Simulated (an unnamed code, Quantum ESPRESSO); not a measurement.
# Monolayer InSe: surface electronic structure, part 4 of 6

How far below the vacuum do the levels of monolayer InSe lie, and where along the normal do they sit? Spin–orbit coupling is left out of the bands unless a step names it.

From the literature, measured:
- Band energy, splitting at Gamma between upper valence band v and v1 (±3/2): 300 meV (micro-ARPES; exfoliated monolayer under graphene; 100 K; Graphene-covered monolayer; large uncertainty). “Indirect to direct gap crossover in two-dimensional InSe revealed by ARPES”, 2019, arxiv:1901.06943.

The unnamed code and Quantum ESPRESSO 7.5; DFT, LDA, plane-wave PAW, default files, scalar-relativistic (the session's first sound run).

So far, gap on the k-mesh (eV): step 3 (relaxing the atoms, LDA) 1.20; step 4 (layer-resolved bands, DOS and potential, LDA) 1.20; step 5 (the same cell in Quantum ESPRESSO) 1.19.

### 7. Projected DOS and spectra

Level of this step: DFT, LDA, plane waves, ultrasoft GBRV pseudopotentials, scalar-relativistic (Quantum ESPRESSO).

projwfc.x splits the states by atom and shell, which the spectra need, since each shell has its own cross section.

projwfc.in

```
&projwfc
  prefix = 'pes'
  outdir = './tmp'
  filpdos = 'pes'
  ngauss = 0
  degauss = 0.00882
  DeltaE = 0.05
  Emin = -30.71
  Emax = 11.29
/
```

Run with:

```console
$ OMP_NUM_THREADS=1 mpirun -n 8 projwfc.x -in projwfc.in > projwfc.out
```

Log:

```text
[banner, memory and clock lines left out]
Program PROJWFC v.7.5 starts

          URL

     ./tmp/pes.save/

     IMPORTANT: XC functional enforced from input :
     Exchange-correlation= PZ
                           (   1   1   0   0   0   0   0)
     Any further DFT definition will be discarded
     Please, verify this is what you really want

     negative rho (up, down):  3.300E-04 0.000E+00

     Gaussian broadening (read from input): ngauss,degauss=   0    0.008820

     Calling projwave ....
     one sub-group per band group will be used

     linear algebra parallelized on   4 procs

  Problem Sizes
  natomwfc =           26
  nx       =           13
  nbnd     =           27
  nkstot   =            7
  npwx     =         1032
  nkb      =           72

     Atomic states used for projection
     (read from pseudopotential files):

     state #   1: atom   1 (Se ), wfc  1 (l=0 m= 1)
     state #   2: atom   1 (Se ), wfc  2 (l=1 m= 1)
     state #   3: atom   1 (Se ), wfc  2 (l=1 m= 2)
     state #   4: atom   1 (Se ), wfc  2 (l=1 m= 3)
     state #   5: atom   2 (In ), wfc  1 (l=2 m= 1)
     state #   6: atom   2 (In ), wfc  1 (l=2 m= 2)
     state #   7: atom   2 (In ), wfc  1 (l=2 m= 3)
     state #   8: atom   2 (In ), wfc  1 (l=2 m= 4)
     state #   9: atom   2 (In ), wfc  1 (l=2 m= 5)
     state #  10: atom   2 (In ), wfc  2 (l=0 m= 1)
     state #  11: atom   2 (In ), wfc  3 (l=1 m= 1)
     state #  12: atom   2 (In ), wfc  3 (l=1 m= 2)
     state #  13: atom   2 (In ), wfc  3 (l=1 m= 3)
     state #  14: atom   3 (In ), wfc  1 (l=2 m= 1)
     state #  15: atom   3 (In ), wfc  1 (l=2 m= 2)
     state #  16: atom   3 (In ), wfc  1 (l=2 m= 3)
     state #  17: atom   3 (In ), wfc  1 (l=2 m= 4)
     state #  18: atom   3 (In ), wfc  1 (l=2 m= 5)
     state #  19: atom   3 (In ), wfc  2 (l=0 m= 1)
     state #  20: atom   3 (In ), wfc  3 (l=1 m= 1)
     state #  21: atom   3 (In ), wfc  3 (l=1 m= 2)
     state #  22: atom   3 (In ), wfc  3 (l=1 m= 3)
     state #  23: atom   4 (Se ), wfc  1 (l=0 m= 1)
     state #  24: atom   4 (Se ), wfc  2 (l=1 m= 1)
     state #  25: atom   4 (Se ), wfc  2 (l=1 m= 2)
     state #  26: atom   4 (Se ), wfc  2 (l=1 m= 3)

 k =   0.0000000000  0.0000000000  0.0000000000
==== e(   1) =   -15.54404 eV ====
     psi = 0.483*[#   5]+0.483*[#  14]+0.011*[#   1]+0.011*[#  23]+0.003*[#   2]
          +0.003*[#  24]+0.003*[#  11]+0.003*[#  20]
    |psi|^2 = 0.999
==== e(   2) =   -15.29876 eV ====
     psi = 0.189*[#   6]+0.189*[#   7]+0.189*[#  15]+0.189*[#  16]+0.059*[#   8]
          +0.059*[#   9]+0.059*[#  17]+0.059*[#  18]+0.002*[#   3]+0.002*[#   4]
          +0.002*[#  25]+0.002*[#  26]
    |psi|^2 = 0.999
==== e(   3) =   -15.29876 eV ====
     psi = 0.189*[#   6]+0.189*[#   7]+0.189*[#  15]+0.189*[#  16]+0.059*[#   8]
          +0.059*[#   9]+0.059*[#  17]+0.059*[#  18]+0.002*[#   3]+0.002*[#   4]
          +0.002*[#  25]+0.002*[#  26]
    |psi|^2 = 0.999
==== e(   4) =   -15.18437 eV ====
     psi = 0.189*[#   8]+0.189*[#   9]+0.189*[#  17]+0.189*[#  18]+0.060*[#   6]
          +0.060*[#   7]+0.060*[#  15]+0.060*[#  16]
    |psi|^2 = 0.999
==== e(   5) =   -15.18437 eV ====
     psi = 0.189*[#   8]+0.189*[#   9]+0.189*[#  17]+0.189*[#  18]+0.060*[#   6]
          +0.060*[#   7]+0.060*[#  15]+0.060*[#  16]
    |psi|^2 = 0.999
==== e(   6) =   -15.18324 eV ====
     psi = 0.231*[#   8]+0.231*[#   9]+0.231*[#  17]+0.231*[#  18]+0.016*[#   6]
          +0.016*[#   7]+0.016*[#  15]+0.016*[#  16]+0.003*[#   3]+0.003*[#   4]
          +0.003*[#  25]+0.003*[#  26]
    |psi|^2 = 0.999
==== e(   7) =   -15.18324 eV ====
     psi = 0.231*[#   8]+0.231*[#   9]+0.231*[#  17]+0.231*[#  18]+0.016*[#   6]
          +0.016*[#   7]+0.016*[#  15]+0.016*[#  16]+0.003*[#   3]+0.003*[#   4]
          +0.003*[#  25]+0.003*[#  26]
    |psi|^2 = 0.999
==== e(   8) =   -15.00104 eV ====
     psi = 0.420*[#   5]+0.420*[#  14]+0.057*[#   1]+0.057*[#  23]+0.016*[#  10]
          +0.016*[#  19]+0.005*[#   2]+0.005*[#  24]+0.002*[#  11]+0.002*[#  20]

    |psi|^2 = 1.000
==== e(   9) =   -14.97588 eV ====
     psi = 0.233*[#   6]+0.233*[#   7]+0.233*[#  15]+0.233*[#  16]+0.017*[#   8]
          +0.017*[#   9]+0.017*[#  17]+0.017*[#  18]
    |psi|^2 = 1.000
==== e(  10) =   -14.97588 eV ====
     psi = 0.233*[#   6]+0.233*[#   7]+0.233*[#  15]+0.233*[#  16]+0.017*[#   8]
          +0.017*[#   9]+0.017*[#  17]+0.017*[#  18]
    |psi|^2 = 1.000
==== e(  11) =   -14.18241 eV ====
     psi = 0.377*[#   1]+0.377*[#  23]+0.095*[#  10]+0.095*[#  19]+0.012*[#   5]
          +0.012*[#  14]+0.011*[#  11]+0.011*[#  20]+0.004*[#   2]+0.004*[#  24]

    |psi|^2 = 0.999
==== e(  12) =   -13.96784 eV ====
     psi = 0.332*[#   1]+0.332*[#  23]+0.074*[#   5]+0.074*[#  14]+0.048*[#  11]
          +0.048*[#  20]+0.044*[#  10]+0.044*[#  19]
    |psi|^2 = 0.999
==== e(  13) =    -6.89579 eV ====
     psi = 0.228*[#  10]+0.228*[#  19]+0.121*[#  11]+0.121*[#  20]+0.106*[#   2]
          +0.106*[#  24]+0.043*[#   1]+0.043*[#  23]
    |psi|^2 = 0.996
==== e(  14) =    -4.36406 eV ====
     psi = 0.293*[#   2]+0.293*[#  24]+0.161*[#  10]+0.161*[#  19]+0.041*[#   1]
          +0.041*[#  23]+0.004*[#   5]+0.004*[#  14]
    |psi|^2 = 0.997
==== e(  15) =    -2.12705 eV ====
     psi = 0.218*[#   3]+0.218*[#   4]+0.218*[#  25]+0.218*[#  26]+0.028*[#  12]
          +0.028*[#  13]+0.028*[#  21]+0.028*[#  22]+0.002*[#   8]+0.002*[#   9]
          +0.002*[#  17]+0.002*[#  18]
    |psi|^2 = 0.994
==== e(  16) =    -2.12705 eV ====
     psi = 0.218*[#   3]+0.218*[#   4]+0.218*[#  25]+0.218*[#  26]+0.028*[#  12]
          +0.028*[#  13]+0.028*[#  21]+0.028*[#  22]+0.002*[#   8]+0.002*[#   9]
          +0.002*[#  17]+0.002*[#  18]
    |psi|^2 = 0.994
[...]
+0.019*[#  13]+0.019*[#  21]+0.019*[#  22]+0.002*[#   8]+0.002*[#   9]
          +0.002*[#  17]+0.002*[#  18]+0.001*[#   6]+0.001*[#   7]+0.001*[#  15]
          +0.001*[#  16]
[...]
+0.019*[#  13]+0.019*[#  21]+0.019*[#  22]+0.002*[#   8]+0.002*[#   9]
          +0.002*[#  17]+0.002*[#  18]+0.001*[#   6]+0.001*[#   7]+0.001*[#  15]
          +0.001*[#  16]
[...]
+0.042*[#  20]+0.004*[#   5]+0.004*[#  14]
[...]
+0.073*[#  20]+0.053*[#   1]+0.053*[#  23]
[...]
+0.064*[#  23]
[...]
+0.026*[#   4]+0.026*[#  25]+0.026*[#  26]
[...]
+0.026*[#   4]+0.026*[#  25]+0.026*[#  26]
[...]
psi = 0.022*[#  11]+0.022*[#  20]+0.002*[#   1]+0.002*[#  23]
[...]
+0.017*[#   4]+0.017*[#  25]+0.017*[#  26]
[...]
+0.003*[#  24]
[...]
+0.072*[#  14]+0.063*[#   8]+0.063*[#   9]+0.063*[#  17]+0.063*[#  18]
          +0.021*[#   1]+0.021*[#  23]+0.003*[#  10]+0.003*[#  19]+0.001*[#   3]
          +0.001*[#   4]+0.001*[#  25]+0.001*[#  26]
[...]
+0.001*[#  26]
[...]
+0.002*[#  25]+0.002*[#  26]
[...]
+0.001*[#  14]+0.001*[#  23]
[...]
+0.042*[#   7]+0.042*[#  15]+0.042*[#  16]
[...]
+0.002*[#  25]+0.002*[#  26]
[...]
+0.010*[#   1]+0.010*[#  23]+0.002*[#  10]+0.002*[#  19]
[...]
+0.002*[#  24]
[...]
+0.002*[#  24]
[...]
+0.002*[#   3]+0.002*[#   4]+0.002*[#  25]+0.002*[#  26]
[...]
+0.002*[#  22]
[...]
+0.002*[#  17]+0.002*[#  18]
[...]
+0.001*[#  16]
[...]
+0.003*[#   5]+0.003*[#  14]+0.001*[#   1]+0.001*[#  23]
[...]
+0.011*[#  22]
[...]
+0.009*[#  24]
[...]
+0.005*[#  24]
[...]
+0.005*[#  23]
[...]
psi = 0.002*[#  12]+0.002*[#  13]+0.002*[#  21]+0.002*[#  22]
[...]
+0.002*[#   1]+0.002*[#  23]
[...]
k =   0.0000000000  0.3849001795  0.0000000000
[...]
+0.001*[#  10]+0.001*[#  19]
[...]
+0.007*[#   1]+0.007*[#  23]+0.002*[#  10]+0.002*[#  19]
[...]
+0.002*[#  11]+0.002*[#  20]
[...]
+0.002*[#  25]+0.002*[#  26]
[...]
+0.001*[#   1]+0.001*[#  23]
[...]
+0.002*[#  25]+0.002*[#  26]
[...]
+0.003*[#  25]+0.003*[#  26]+0.001*[#   5]+0.001*[#  14]
[...]
+0.002*[#   3]+0.002*[#   4]+0.002*[#  25]+0.002*[#  26]
[...]
+0.009*[#  22]
[...]
+0.005*[#  23]
[...]
+0.009*[#  26]
[...]
+0.002*[#  25]+0.002*[#  26]+0.001*[#   1]+0.001*[#  23]
[...]
+0.003*[#  25]+0.003*[#  26]+0.003*[#  10]+0.003*[#  19]
[...]
k =   0.0000000000 -0.5773502692  0.0000000000
[...]
+0.002*[#   3]+0.002*[#   4]+0.002*[#  25]+0.002*[#  26]
[...]
+0.015*[#  12]+0.015*[#  13]+0.015*[#  21]+0.015*[#  22]
[...]
psi = 0.006*[#  11]+0.006*[#  20]+0.001*[#  10]+0.001*[#  19]
[...]
k =   0.1666666667  0.2886751346  0.0000000000
[...]
+0.012*[#   1]+0.012*[#  23]+0.003*[#  10]+0.003*[#  19]
[...]
+0.002*[#  25]+0.002*[#  26]+0.001*[#   5]+0.001*[#  14]
[...]
+0.003*[#   3]+0.003*[#   4]+0.003*[#  25]+0.003*[#  26]
[...]
+0.038*[#  21]+0.038*[#  22]+0.010*[#   1]+0.010*[#  23]
[...]
+0.020*[#  25]+0.020*[#  26]+0.003*[#  10]+0.003*[#  19]
[...]
k =   0.1666666667  0.4811252244  0.0000000000
[...]
+0.001*[#   1]+0.001*[#  23]
[...]
+0.001*[#  25]+0.001*[#  26]
[...]
+0.001*[#  25]+0.001*[#  26]
[...]
+0.001*[#  25]+0.001*[#  26]
[...]
+0.002*[#  23]
[...]
k =   0.3333333333  0.5773502692  0.0000000000
[...]
+0.002*[#  24]
[...]
+0.002*[#  24]
[...]
+0.002*[#  20]
[...]
+0.003*[#  25]+0.003*[#  26]
[...]
+0.001*[#  24]
[...]
+0.028*[#   9]+0.028*[#  17]+0.028*[#  18]+0.002*[#   3]+0.002*[#   4]
          +0.002*[#  25]+0.002*[#  26]
[...]
+0.102*[#   9]+0.102*[#  17]+0.102*[#  18]+0.002*[#   1]+0.002*[#  23]

[...]
+0.001*[#  19]
[...]
+0.028*[#  22]+0.024*[#   8]+0.024*[#   9]+0.024*[#  17]+0.024*[#  18]
          +0.017*[#   6]+0.017*[#   7]+0.017*[#  15]+0.017*[#  16]
[...]
+0.025*[#  16]+0.024*[#  12]+0.024*[#  13]+0.024*[#  21]+0.024*[#  22]
          +0.021*[#   8]+0.021*[#   9]+0.021*[#  17]+0.021*[#  18]
[...]
+0.089*[#  26]+0.002*[#   5]+0.002*[#  11]+0.002*[#  14]+0.002*[#  20]

[...]
+0.098*[#  13]+0.098*[#  21]+0.098*[#  22]
[...]
+0.073*[#  13]+0.073*[#  21]+0.073*[#  22]+0.003*[#   6]+0.003*[#   7]
          +0.003*[#  15]+0.003*[#  16]
[...]
+0.054*[#  22]+0.022*[#   1]+0.022*[#  23]
[...]
+0.028*[#  22]+0.012*[#   1]+0.012*[#  23]
[...]
+0.076*[#  26]+0.064*[#  10]+0.064*[#  19]+0.002*[#   5]+0.002*[#  14]

[...]
==== e(  20) =     1.18743 eV ====
     psi = 0.133*[#  12]+0.133*[#  13]+0.133*[#  21]+0.133*[#  22]+0.087*[#   3]
          +0.087*[#   4]+0.087*[#  25]+0.087*[#  26]+0.002*[#   6]+0.002*[#   7]
          +0.002*[#  15]+0.002*[#  16]
    |psi|^2 = 0.889
==== e(  21) =     1.84613 eV ====
     psi = 0.288*[#  10]+0.288*[#  19]+0.089*[#   3]+0.089*[#   4]+0.089*[#  25]
          +0.089*[#  26]+0.013*[#  11]+0.013*[#  20]
    |psi|^2 = 0.961
==== e(  22) =     2.72001 eV ====
     psi = 0.139*[#  12]+0.139*[#  13]+0.139*[#  21]+0.139*[#  22]+0.122*[#   2]
          +0.122*[#  24]+0.032*[#   1]+0.032*[#  23]
    |psi|^2 = 0.868
==== e(  23) =     3.79328 eV ====
     psi = 0.139*[#  12]+0.139*[#  13]+0.139*[#  21]+0.139*[#  22]+0.063*[#   3]
          +0.063*[#   4]+0.063*[#  25]+0.063*[#  26]
    |psi|^2 = 0.808
==== e(  24) =     4.80590 eV ====
     psi = 0.197*[#  11]+0.197*[#  20]+0.109*[#  10]+0.109*[#  19]+0.077*[#   3]
          +0.077*[#   4]+0.077*[#  25]+0.077*[#  26]
    |psi|^2 = 0.921
==== e(  25) =     5.77793 eV ====
     psi = 0.202*[#  11]+0.202*[#  20]+0.021*[#   3]+0.021*[#   4]+0.021*[#  25]
          +0.021*[#  26]
    |psi|^2 = 0.493
==== e(  26) =     6.14251 eV ====
     psi = 0.168*[#  12]+0.168*[#  13]+0.168*[#  21]+0.168*[#  22]+0.060*[#   2]
          +0.060*[#  24]+0.043*[#   1]+0.043*[#  23]
    |psi|^2 = 0.879
==== e(  27) =     6.47673 eV ====
     psi = 0.003*[#  11]+0.003*[#  20]+0.002*[#   3]+0.002*[#   4]+0.002*[#  25]
          +0.002*[#  26]
    |psi|^2 = 0.016

Lowdin Charges:

     Atom #   1: total charge =   6.1775, s =  1.8011,
     Atom #   1: total charge =   6.1775, p =  4.3765, pz=  1.5872, px=  1.3946, py=  1.3946,
     Atom #   1: total charge =   6.1775, d =  0.0000, dz2=  0.0000, dxz=  0.0000, dyz=  0.0000, dx2-y2=  0.0000, dxy=  0.0000,
     Atom #   2: total charge =  12.7789, s =  1.1587,
     Atom #   2: total charge =  12.7789, p =  1.6403, pz=  0.6539, px=  0.4932, py=  0.4932,
     Atom #   2: total charge =  12.7789, d =  9.9799, dz2=  1.9945, dxz=  1.9956, dyz=  1.9956, dx2-y2=  1.9971, dxy=  1.9971,
     Atom #   3: total charge =  12.7789, s =  1.1587,
     Atom #   3: total charge =  12.7789, p =  1.6403, pz=  0.6539, px=  0.4932, py=  0.4932,
     Atom #   3: total charge =  12.7789, d =  9.9799, dz2=  1.9945, dxz=  1.9956, dyz=  1.9956, dx2-y2=  1.9971, dxy=  1.9971,
     Atom #   4: total charge =   6.1775, s =  1.8011,
     Atom #   4: total charge =   6.1775, p =  4.3765, pz=  1.5872, px=  1.3946, py=  1.3946,
     Atom #   4: total charge =   6.1775, d =  0.0000, dz2=  0.0000, dxz=  0.0000, dyz=  0.0000, dx2-y2=  0.0000, dxy=  0.0000,
     Spilling Parameter:   0.0023
```

This step gave:

```yaml
gap_from_the_dos_mesh: 1.187 eV
share_of_occupied_states_in_no_projected_shell: 0.002 of the occupied states in the window
```

Maxima picked by a test of local sharpness, so broad peaks and shoulders can be missing; peaks within 0.45 eV of a curve's cut are left out. Valence peaks, by row:

```tsv
photon energy (eV)	binding energy (eV)	height (% of the maximum within 13 eV)	main shell	its share (%)
21.2	5.664	13.91	Se 4p	95.46
21.2	4.964	16.27	Se 4p	95.61
21.2	2.814	38.42	Se 4p	91.13
21.2	2.314	50.6	Se 4p	93.3
21.2	1.664	100	Se 4p	96.33
21.2	0.9636	50.9	Se 4p	93.57
21.2	0.1136	27.82	Se 4p	94.34
100	13.86	250.4	In 4d	97.76
100	5.614	10.59	In 5s	50.06
100	2.864	7.835	Se 4p	58.3
100	2.314	9.059	Se 4p	68.92
100	1.664	16.46	Se 4p	77.38
100	0.9136	9.414	Se 4p	66.2
100	0.1136	5.599	Se 4p	61.99
400	13.86	256.7	In 4d	98.68
400	5.614	10.12	In 5s	35.55
400	2.814	12.76	Se 4p	73.79
400	2.314	15.89	Se 4p	79.88
400	1.664	29.94	Se 4p	86.5
400	0.9136	16.13	Se 4p	78.55
400	0.1136	9.184	Se 4p	76.85
1487	13.86	252.8	In 4d	98.07
1487	5.614	13.5	In 5s	41.76
1487	4.964	10.84	Se 4p	46.48
1487	2.814	16.2	Se 4p	69.98
1487	2.314	19.81	Se 4p	77.17
1487	1.664	36.72	Se 4p	84.94
1487	0.9136	20.26	Se 4p	75.33
1487	0.1136	11.48	Se 4p	74.05
8048	13.86	155	In 4d	85.47
8048	11.81	100	Se 4s	79.71
8048	5.614	49.14	In 5s	69.9
8048	2.864	30.51	Se 4p	49.12
8048	2.314	32.67	Se 4p	62.69
8048	1.664	56.18	Se 4p	74.38
8048	0.9136	35.9	Se 4p	56.96
8048	0.1136	21.28	Se 4p	53.52
```

Spectra as before, but with a recipe of its own (widths, and in some runs the light), which changes peak heights and what is resolved: Gaussian 0.15 eV, Lorentzian 0.05 eV plus 0.08 times the binding energy, linear light, analyser at 0°, emission 45° from the normal, Fermi edge at 300 K; some photon energies differ too.

(Part 4 of 6 ends here.)

[Logs are printed without paths, hosts, clocks, repeated set-up lines and the standing remarks that a program may print on its own settings, such as how far it seeks lower states.]

[Hosts, paths, dates, database ids (printed as entryN), source tags and the programs' standing remarks are cut or masked in the printed files.]

[Maps of the electrostatic potential energy from the unnamed code leave out the sawtooth potential of an applied field or a dipole correction, so their vacuum need not be flat; work functions include it.]
